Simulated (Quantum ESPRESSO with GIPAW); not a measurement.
# MgF2: reducing one 19F shielding tensor by hand

A GIPAW calculation (PBEsol, plane-wave PAW, Quantum ESPRESSO with GIPAW in a patched development version; no macroscopic shape term) gives this shielding tensor, in ppm and Cartesian axes, for one F site of MgF2 (atom 3; bound to Mg3; site symmetry m):

```
    352.60       19.38        0.00
     19.40      351.63        0.00
      0.00        0.00      349.84
```

The cell is the Pnnm form of a database entry, atoms relaxed, static and at 0 K.

To turn shieldings into shifts, lines fitted to measured solids are used. 19F: δ = (91.3 − σ) / 1.246, zero at CFCl3, fitted to 13 measured values, from BaF2, BaLiF3, CdF2, InF3, K3YF6, KF, LiF, NaF and YF3 and others, with a scatter of 7.0 ppm r.m.s. (this compound left out) (CaF2 and ScF3 fall off this line, as semilocal functionals put their cations' empty d or f shells too low, and are left out), on σ without the shape term. Kinds of site that fitted badly were split off after the misses were seen, so the scatter is that of the points kept.

**Task.** Find the isotropic shielding, the principal values, span and skew, and the reduced anisotropy and asymmetry, and turn them into shifts.

1. The isotropic value is a third of the trace: (352.60 + 351.63 + 349.84) / 3 = 351.4 ppm.

2. Line positions depend to first order on the symmetric part alone, (σ + σᵀ)/2, which here differs from the tensor by rounding at most. Less the isotropic value it is

```
      1.24       19.39        0.00
     19.39        0.27        0.00
      0.00        0.00       -1.52
```

3. For this traceless matrix D, let p = tr(D²)/6 = 126.0 and q = det(D)/2 = 284.9. With φ = arccos(q / p^(3/2)) / 3 = 26.13°, the eigenvalues are 2√p cos(φ + 120°·m): 20.2, -1.5 and -18.6. So σ11 = 332.7, σ22 = 349.8 and σ33 = 371.5 ppm.

4. Span Ω = σ33 − σ11 = 38.8 ppm. Skew κ = 3(σ_iso − σ22)/Ω = 0.12.

5. In the Haeberlen order, zz is the value farthest from σ_iso (371.5), yy the nearest (349.8). The reduced anisotropy is σ_zz − σ_iso = 20.2 ppm and η = (σ_yy − σ_xx)/(σ_zz − σ_iso) = 0.85.

6. On the shift scale δ = (91.3 − σ) / 1.246: δ_iso = -208.8 ppm, δ11 = -193.8, δ22 = -207.6, δ33 = -225.0 ppm. From the shielding alone, a static powder pattern of a rigid site has its edges at δ11 and δ33 and its peak at δ22; dipolar couplings among these abundant spins would blur it. The line's scatter, 7.0 ppm, is the least error to expect on δ_iso. The slope was fitted to isotropic values, so its use on principal values is an assumption.

Wall times in the study that this comes from, which may hold more runs than are used here (PBEsol, MgF2, 6 atoms, k-mesh 4×4×6, cutoff 65 Ry), all on 4 MPI ranks of Arm Neoverse N1, shared host:

| program | run | wall time |
| --- | --- | --- |
| Quantum ESPRESSO's pw.x | SCF | 12 s |
| Quantum ESPRESSO's gipaw.x | NMR shieldings | 3.8 min |

Each time is that of one step. Some steps read the files of earlier runs, which need not all be listed here.

[Banner, clock, file and message-heading lines were taken out of the pw.x and gipaw.x logs.]

[Logs are printed without paths, hosts, clocks, repeated set-up lines and the standing remarks that a program may print on its own settings, such as how far it seeks lower states.]

[Hosts, paths, dates, database ids (printed as entryN), source tags and the programs' standing remarks are cut or masked in the printed files.]

[This study's Quantum ESPRESSO runs used a patched development version (8.0dev).]
